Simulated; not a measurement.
# Vibrations at H_i in TiAl2O5 (Cmcm)

Which modes are local to H_i in TiAl2O5 (Cmcm), and how do they shift with mass?

Main program and level: unnamed code; plane-wave PAW DFT, PBEsol; finite-displacement force constants among the atoms nearest to a defect, the others at rest.

**1. Starting point**

The cell holds 65 atoms: 8 Ti, 16 Al, 40 O and 1 H. Its edges and angles: a = 7.208 Å, b = 9.360 Å, c = 9.641 Å, α = 90.0°, β = 90.0°, γ = 90.0°. It derives from TiAl2O5 (space group Cmcm). Nearest the centre at fractional (0.125, 0.336, 0.439): O20 at 0.90 Å, Al11 at 1.02 Å, H65 at 1.44 Å, O17 at 2.05 Å, O25 at 2.10 Å, O31 at 2.22 Å, O29 at 2.24 Å, Al10 at 2.41 Å. The cell carries charge +1.

The cell's shortest repeat is 7.2 Å.

**2. Vibrational modes, charge +1**

Forces under small displacements give the force constants. A mode that lives on the defect needs only the atoms around it, at up to six displacements each.

The 6 atoms nearest to the defect's light atom are displaced in turn, the others stay at rest.

Input file phon.qp1/input.yaml:

```yaml
crystal:
  lattice:
    - [7.20768884, 0.0, 0.0]
    - [0.0, 9.36046467, 0.0]
    - [0.0, 0.0, 9.64149422]
  atoms:
    - { symbol: Ti, position: [-0.00160241568, 0.6851076903, 0.2475661813] }
    - { symbol: Ti, position: [0.24860656612, 0.17611253845, 0.23998398169] }
    - { symbol: Ti, position: [-0.00388198966, 0.31210465082, 0.74860986675] }
    - { symbol: Ti, position: [0.24861132898, 0.80810152782, 0.74840606994] }
    - { symbol: Al, position: [-0.00229776831, 0.63789405698, 0.94262285097] }
    - { symbol: Al, position: [0.24860881185, 0.13767111212, 0.93773749138] }
    - { symbol: Al, position: [-0.00119690931, 0.35891933867, 0.05273517395] }
    - { symbol: Al, position: [0.24861080748, 0.85358637061, 0.05062099812] }
    - { symbol: Al, position: [-0.00282342673, 0.64034764254, 0.55317814328] }
    - { symbol: Al, position: [0.24861092545, 0.13452782196, 0.56494542562] }
    - { symbol: Al, position: [-0.01311417107, 0.35875599512, 0.43937068411] }
    - { symbol: Al, position: [0.24860931808, 0.85998493613, 0.44194733055] }
    - { symbol: O, position: [-0.0010412256, 0.80978942574, 0.06463354389] }
    - { symbol: O, position: [0.24859919216, 0.30862996219, 0.06383123443] }
    - { symbol: O, position: [-0.00248060927, 0.18568766897, 0.93097324355] }
    - { symbol: O, position: [0.24861470952, 0.68393492537, 0.92999356699] }
    - { symbol: O, position: [0.00015892336, 0.18730437509, 0.56417047742] }
    - { symbol: O, position: [0.24860852242, 0.68358710723, 0.56456514467] }
    - { symbol: O, position: [-0.0006350846, 0.81194966487, 0.43023329725] }
    - { symbol: O, position: [0.24862486203, 0.33879940779, 0.45395948255] }
    - { symbol: O, position: [0.00031729447, 0.54243880024, 0.11580936452] }
    - { symbol: O, position: [0.2485997338, 0.03947122811, 0.11378179686] }
    - { symbol: O, position: [-0.00357485244, 0.45307321739, 0.87978024332] }
    - { symbol: O, position: [0.2486153598, 0.9520951811, 0.87943675355] }
    - { symbol: O, position: [0.00378437845, 0.25759163175, 0.25618200608] }
    - { symbol: O, position: [0.24860848052, 0.76077962749, 0.24839118359] }
    - { symbol: O, position: [-0.00179527612, 0.73606191365, 0.74774468311] }
    - { symbol: O, position: [0.24861049532, 0.23585449423, 0.74847034427] }
    - { symbol: O, position: [-0.00718296256, 0.54373641272, 0.38029799651] }
    - { symbol: O, position: [0.2486176326, 0.05288184852, 0.38535148208] }
    - { symbol: O, position: [0.00067139366, 0.45400072009, 0.61512720084] }
    - { symbol: O, position: [0.24859892298, 0.95031543107, 0.61623644138] }
    - { symbol: Ti, position: [0.49882387333, 0.68511253831, 0.24757761099] }
    - { symbol: Ti, position: [0.74861152244, 0.1817886659, 0.24850912835] }
    - { symbol: Ti, position: [0.50109897492, 0.31211327736, 0.74861775415] }
    - { symbol: Ti, position: [0.74861189176, 0.8115627395, 0.74875408122] }
    - { symbol: Al, position: [0.49952068334, 0.63788378977, 0.94264177911] }
    - { symbol: Al, position: [0.74860638438, 0.136278931, 0.94406179993] }
    - { symbol: Al, position: [0.49841064715, 0.3589095204, 0.05275832523] }
    - { symbol: Al, position: [0.74860943921, 0.85623145966, 0.05359447294] }
    - { symbol: Al, position: [0.50005263921, 0.64035855711, 0.55319778498] }
    - { symbol: Al, position: [0.74860437283, 0.13647210218, 0.55520877696] }
    - { symbol: Al, position: [0.51032019133, 0.35876912746, 0.43937914619] }
    - { symbol: Al, position: [0.74861320977, 0.85775016591, 0.44295239244] }
    - { symbol: O, position: [0.49826188078, 0.80978849318, 0.06464080308] }
    - { symbol: O, position: [0.74861574544, 0.30923022473, 0.06947790077] }
    - { symbol: O, position: [0.4996960861, 0.18568777275, 0.93099214297] }
    - { symbol: O, position: [0.74860614311, 0.68509141769, 0.93102385436] }
    - { symbol: O, position: [0.4970569122, 0.18730025896, 0.56418215032] }
    - { symbol: O, position: [0.74861844717, 0.68678957327, 0.56496459028] }
    - { symbol: O, position: [0.49785858562, 0.81195144418, 0.43023843789] }
    - { symbol: O, position: [0.74860289165, 0.30894084441, 0.43145696453] }
    - { symbol: O, position: [0.49689213651, 0.54243297898, 0.11582541217] }
    - { symbol: O, position: [0.7486150364, 0.04163766182, 0.11710727293] }
    - { symbol: O, position: [0.50078990552, 0.45306889614, 0.87979656579] }
    - { symbol: O, position: [0.7486059287, 0.95282485818, 0.8811695703] }
    - { symbol: O, position: [0.49342640395, 0.2576053826, 0.25616256647] }
    - { symbol: O, position: [0.74861034503, 0.75970544418, 0.24710052156] }
    - { symbol: O, position: [0.49901809844, 0.73606460464, 0.74773201017] }
    - { symbol: O, position: [0.74860940593, 0.23697083469, 0.74598289572] }
    - { symbol: O, position: [0.50438730657, 0.5437449937, 0.38031017709] }
    - { symbol: O, position: [0.74860089902, 0.04275495075, 0.38090974507] }
    - { symbol: O, position: [0.49657327854, 0.45401197716, 0.61515004052] }
    - { symbol: O, position: [0.74861417935, 0.95314729017, 0.61632837071] }
    - { symbol: H, position: [0.2485865189, 0.41139182345, 0.53036269468] }
  host:
    repeats: [2, 1, 1]
    atoms:
      - { symbol: Ti, position: [0.0, 0.68488545, 0.25] }
      - { symbol: Ti, position: [0.5, 0.18488545, 0.25] }
      # ... 30 more atoms of the perfect host
total_charge: 1
basis:
  ecutwfc: 420
  xc_grid: 2
hamiltonian:
  xc: pbesol
kpoints:
  mp_grid: { grid: [1, 1, 1] }
scf:
  occupations: { method: fermi_dirac, width: 0.01 }
  max_iter: 60
output: {}
checkpoint:
  read: "../qp1.relax_smeared.run"
  write: "../phon.qp1.run"
  compress: false
  write_wavefunctions: false
  write_every: 100000
phonons:
  supercell: [1, 1, 1]
  displaced_sites: [10, 19, 30, 42, 62, 64]
```

Command:

```sh
$ dft run input.yaml --threads 4 --pin off --max-ram 7536MiB --backend cpu --events-out ev --progress --plain --runs-dir out
```

Numbers of over 12 decimals in the logs are rounded to 6 here.

The log of the run:

```text
[... repeated set-up lines and file paths are left out, and long positions are rounded to six places ...]
Engine: dft, x86_64-unknown-linux-gnu
Pseudopotentials: kind: paw
Pseudopotential: Ti, paw, valence charge 12, recommended cutoff 420 eV (normal), Ti.paw
Pseudopotential: Al, paw, valence charge 3, recommended cutoff 420 eV (normal), Al.paw
Pseudopotential: O, paw, valence charge 6, recommended cutoff 420 eV (normal), O.paw
Pseudopotential: H, paw, valence charge 1, recommended cutoff 420 eV (normal), H.paw
Functional definition: PBEsol
  exchange = pbesol_x
  correlation = pbesol_c
Crystal: 65 atoms, lattice volume = 650.486 Å³
Basis set: ecut = 420 eV, 12695 PW (Γ), exchange–correlation on 100×128×144 points (8 copies of the dense FFT grid, shifted against one another)
Bands: 257, of which v1, the nominal top of the filled ones, is band 192 counted from 1 (191 counted from 0)
Symmetry: 1 space group operations
k-points: 1
Non-local potential: Ti, projectors of the file, l = 0: 3, l = 1: 2, l = 2: 3, l = 3: 1
Non-local potential: Al, projectors of the file, l = 0: 2, l = 1: 2, l = 2: 1
Non-local potential: O, projectors of the file, l = 0: 2, l = 1: 2, l = 2: 1
Non-local potential: H, projectors of the file, l = 0: 2, l = 1: 1
PAW form: soft (Blöchl's): semilocal exchange-correlation on the pseudo side does not see the compensation charge
PAW frozen core: Ti, regenerated for the run's functional, and the local potential with it (the file was generated under x = pbe(κ = 0.804, μ = 0.219515), c = pbe(β = 0.066725))
PAW frozen core: Al, regenerated for the run's functional, and the local potential with it (the file was generated under x = pbe(κ = 0.804, μ = 0.219515), c = pbe(β = 0.066725))
PAW frozen core: O, regenerated for the run's functional, and the local potential with it (the file was generated under x = pbe(κ = 0.804, μ = 0.219515), c = pbe(β = 0.066725))
PAW one-centre angular grid: Ti, 590 points (default); XC on 64 Gauss nodes
PAW one-centre angular grid: Al, 110 points (default); XC on 64 Gauss nodes
PAW one-centre angular grid: O, 110 points (default); XC on 64 Gauss nodes
PAW one-centre angular grid: H, 110 points (default); XC on 64 Gauss nodes
Initial density: read from a saved state, or passed on in memory by an earlier SCF of this step, an earlier step, the calling program or the single point that the run made first
Stability of the state it starts from, as read at its close in the unpolarized treatment: not read negative (Ritz values of 1 − χ₀K, real part plus size of imaginary part, from 1.2 to 1.8, by its mixing steps under no symmetry)
Initial wavefunctions: those read from a saved state, or passed on in memory by an earlier step or the calling program
Functional: x = pbesol(κ = 0.804, μ = 0.123457), c = pbesol(β = 0.046)
iter 1 solved again at ethr=8.75e-12 eV; its pass at ethr=3.10e-3 eV (dr2=3.36e-8 eV) is discarded
SCF iter   1: F=—  HF=-50737.343611 eV  |F-HF|=—  |Δ(HF+E_count)|=         —  Δρ=2.08e-6  dr2=3.36e-8  ethr=8.75e-12  ⟨swp⟩=2.0  Hψ=721  notcnv=0
preconditioner: auto → Resta (q_TF=auto, 2.499 Å⁻¹)  ε∞=5.1  [insulator: Δε(μ)=3.066 eV  Ē_g=12.923 eV  σ=0.010 eV  W_gap=1.00  n_scr=160 (ndim 8)  ℏωp=26.0 eV  f_vac=0.054  D(μ)=0.00/eV (n_scr^D=0)  ε∞_Penn≈5.1]
SCF iter   2: F=—  HF=-50737.343611 eV  |F-HF|=—  |Δ(HF+E_count)|=   2.45e-9  Δρ=1.15e-6  dr2=1.44e-8  ethr=8.75e-12  ⟨swp⟩=3.0  Hψ=442  notcnv=0
SCF iter   3: F=—  HF=-50737.343611 eV  |F-HF|=—  |Δ(HF+E_count)|=   3.65e-9  Δρ=8.43e-7  dr2=6.94e-9  ethr=3.76e-12  ⟨swp⟩=2.0  Hψ=334  notcnv=0
SCF iter   4: F=—  HF=-50737.343611 eV  |F-HF|=—  |Δ(HF+E_count)|=   1.44e-9  Δρ=4.42e-7  dr2=1.36e-9  ethr=1.81e-12  ⟨swp⟩=2.0  Hψ=414  notcnv=0
SCF iter   5: F=—  HF=-50737.343611 eV  |F-HF|=—  |Δ(HF+E_count)|=  1.31e-10  Δρ=1.31e-7  dr2=9.58e-11  ethr=1.00e-12  ⟨swp⟩=2.0  Hψ=258  notcnv=0
[...]
SCF 9 converged in 10 iterations: F = -50737.343600 eV  dr2 = 7.46e-14
[...]
SCF 10 converged in 10 iterations: F = -50737.343547 eV  dr2 = 3.00e-12
[...]
SCF 11 converged in 9 iterations: F = -50737.343562 eV  dr2 = 5.59e-12
[...]
SCF 12 converged in 11 iterations: F = -50737.343542 eV  dr2 = 9.60e-13
[...]
SCF 13 converged in 9 iterations: F = -50737.343554 eV  dr2 = 3.08e-12
[...]
eigensolver tolerance schedule calibrated: the retry pair's looser diagonalisation under-reported the residual by θ = 0.62 (0.10/decade); [...]
[...]
SCF 14 converged in 10 iterations: F = -50737.343538 eV  dr2 = 3.99e-12
[...]
SCF 33 converged in 9 iterations: F = -50737.343525 eV  dr2 = 3.50e-12
[...]
SCF 34 converged in 11 iterations: F = -50737.343557 eV  dr2 = 5.03e-12
[...]
SCF 35 converged in 9 iterations: F = -50737.343542 eV  dr2 = 4.76e-12
[...]
SCF 36 converged in 11 iterations: F = -50737.343560 eV  dr2 = 3.13e-12
[...]
SCF 37 converged in 10 iterations: F = -50737.343575 eV  dr2 = 8.99e-14
SCF converged after 6 iterations
Free energy (F): -50737.343611 eV
Harris-Foulkes:  -50737.343611 eV  (|F-HF|=2.91e-11)
Internal energy: -50737.343611 eV  (E = F + TS)
E sigma→0 (E₀):  -50737.343611 eV
Fermi energy:    8.381511 eV
--- Per-component energies (eV) ---
  E_band       = -1859.664803
  E_kinetic    = 9693.400466
  E_local      = -24605.774287  (includes V_loc(G=0)·N_el)
  E_nonlocal   = 2109.556418
  E_hartree    = 9512.170487
  E_xc         = -4367.104625
  E_vxc        = -5244.142972  (∫ρ·V_xc dr)
  E_paw        = -21545.178870  (= ΣΔE_a)
  E_vpaw       = -2837.144615  (= ΣTr[D̂ρ^β])
  E_aug_tail   = 0.099176  (compensation charges beyond the density's cutoff)
  E_ewald      = -21537.345191
  E_core_change = 2.832815  (= ΣΔE_core)
  E_smearing   = -0.000000  (= −TS)
  E_closure    = -0.000000  (closes the sum)
  E_deformation_potential = 17.082803  (in the stress; not in F)
  Σ components = -50737.343611   (vs F -50737.343611, Δ=0.00e0)
--- Forces (eV/Å), atoms counted from 1 ---
  atom   1  Ti    -0.00213675    -0.00140904     0.00078277
  atom   2  Ti    -0.00005696    -0.00291578    -0.00174155
  [... 7 atoms left out ...]
  atom  10  Al     0.00001615     0.00139668    -0.00226976
  atom  11  Al     0.00038636     0.00315590    -0.00299568
  [... 5 atoms left out ...]
  atom  17  O      0.00133515     0.00076378     0.00309321
  [... 2 atoms left out ...]
  atom  20  O     -0.00191327     0.00290790     0.00463917
  [... 4 atoms left out ...]
  atom  25  O     -0.00038661     0.00010311    -0.00012584
  [... 3 atoms left out ...]
  atom  29  O      0.00054483    -0.00059839     0.00192011
  [... 1 atom left out ...]
  atom  31  O     -0.00057855    -0.00534129     0.00268154
  [... 20 atoms left out ...]
  atom  52  O     -0.00064769     0.00026695     0.00037556
  [... 12 atoms left out ...]
  atom  65  H      0.00004745    -0.00308831    -0.00237803
  max |Σ_I F_I| component: 1.64e-4 eV/Å
--- Band table (eV) ---
  k-point 0: bands = ["-49.1368", "-49.1325", "-49.1056", "-49.1011", [... 249 left out ...] "17.4737", "17.4947", "17.5738", "17.6594"]
--- Phonons: 36 displaced members + reference (amplitude 0.0025 Å, Σ member SCF iterations 358) ---
  symmetry images taken by strict's conditions (phonons.symmetry_images: auto; settled by no image being taken that strict refuses)
  force constants formed among 6 of 65 sites (Al 10, O 19, O 30, Al 42, O 62, H 64); the other 59 at rest. The modes move the named sites alone.
  the frequencies, the zero-point energy and the sums are of the block with the acoustic sum rule laid on its rows. Row sums over every site: 1.1e-3 eV/Å² at the most
  transpose residual: 1.7e-4 eV/Å²
  largest component of a force at the reference: 5.9e-3 eV/Å on a named site, 5.7e-3 eV/Å on a site at rest
  frequencies among the named sites at Γ of the cell (cm⁻¹): 240.14 256.12 297.19 318.21 337.35 382.72 391.20 426.75 446.09 497.53 529.66 586.85 646.72 699.26 708.56 768.58 1006.25 3217.64
  unstable modes among the named sites: 0
  frequencies as built, with no sum rule (cm⁻¹): 240.14 256.12 297.19 318.21 337.35 382.73 391.20 426.74 446.09 497.53 529.66 586.85 646.73 699.24 708.56 768.57 1006.25 3217.63
  zero-point energy: 0.728831 eV/cell   skipped modes (ω ≤ 0): 0
  not written: the harmonic force-constant file, the file of eigenvectors (these modes' are written with the force constants), the density of states and the dispersion, which are of every site
```

Elapsed: 89 s, on 4 threads of Intel Xeon 6975P-C (Granite Rapids), shared host; peak memory 0.98 GiB; 5.3 min of CPU time.

Frequencies (cm⁻¹): 240, 256, 297, 318, 337, 383, 391, 427, 446, 498, 530, 587, 647, 699, 709, 769, 1006, 3218.

The highest modes, neighbours within 0.3 cm⁻¹ together, with the atoms that hold the largest share of the mass-weighted motion:

```csv
mode (cm⁻¹),modes,mostly on,share
3218,1,H65,0.94
1006,1,H65,0.90
769,1,H65 and 3 O,0.95
709,1,2 O atoms,0.96
699,1,H65 and 3 O,0.99
647,1,O20,0.75
587,1,2 Al atoms,0.89
530,1,3 O atoms,0.88
498,1,3 O atoms,0.86
446,1,2 Al atoms,0.91
427,1,2 Al atoms,0.92
391,1,O20 and 2 Al,0.93
```

Displacements in the mode at 3218 cm⁻¹, the longest set to 1:

```
atom     x      y      z
 H65  0.00  -0.68  -0.73
 O20  0.00   0.04   0.04
```

The same force constants with one atom's mass changed (harmonic; one of equivalent atoms and modes; a selection: the three modes with most weight on each atom were tried, and rows pass where the shift fits the atom's share). 0.113 u is the muon, whose zero-point motion makes the harmonic value poor.

```csv
atom,mass (u),new mass (u),mode (cm⁻¹),with the new mass (cm⁻¹),old over new
H65,1.008,0.113,3218,9358,0.344
H65,1.008,2.014,3218,2339,1.376
H65,1.008,2.014,1006,766,1.313
H65,1.008,3.016,3218,1962,1.640
O20,15.999,17.999,647,620,1.044
O31,15.999,17.999,530,521,1.017
O20,15.999,17.999,391,382,1.023
O20,15.999,17.999,297,284,1.046
```

**3. Outcome**

| Property | Result |
| --- | --- |
| atoms displaced | 6 |
| highest modes | 3218, 1006, 769, 709 cm⁻¹ |
| highest mode lies on | H65, share 0.94 |

**Reading.** The highest mode among the displaced atoms lies at 3218 cm⁻¹, with a share of 0.94 on H65. More than 3 % above the host's highest zone-centre mode (932 cm⁻¹, from a linear-response run of the host's unit cell, which may be at another functional or a lower cutoff, so it is good to some per cent) lie 3218 cm⁻¹ (H65), 1006 cm⁻¹ (H65). A mode above the host's spectrum can't spread into the crystal, and holding atoms can only lower the highest mode, so that one is local unless the host has higher modes off the zone centre. In the relaxed cell the nearest neighbours of H65 are O20 at 1.00 Å, O31 at 2.00 Å and O63 at 2.01 Å. Deuterium moves the 3218 cm⁻¹ mode to 2339 cm⁻¹, a ratio of 1.376 against √2 = 1.414 for a hydrogen on a fixed wall. These values are harmonic: anharmonicity lowers a free stretch of hydrogen by some per cent, and for hydrogen in a short hydrogen bond or a bridge it is much larger. Limits: harmonic modes at zero temperature, the far atoms held, one cell of 65 atoms sampled at the zone centre, and PBEsol's own bond lengths, which move frequencies by a few per cent.

[Logs are printed without paths, hosts, clocks, repeated set-up lines and the standing remarks that a program may print on its own settings, such as how far it seeks lower states.]

[Hosts, paths, dates, database ids (printed as entryN), source tags and the programs' standing remarks are cut or masked in the printed files.]

[For some hosts the program warned that the k-mesh of the response run may be too coarse for force constants and the static dielectric constant; such warnings are not shown here.]
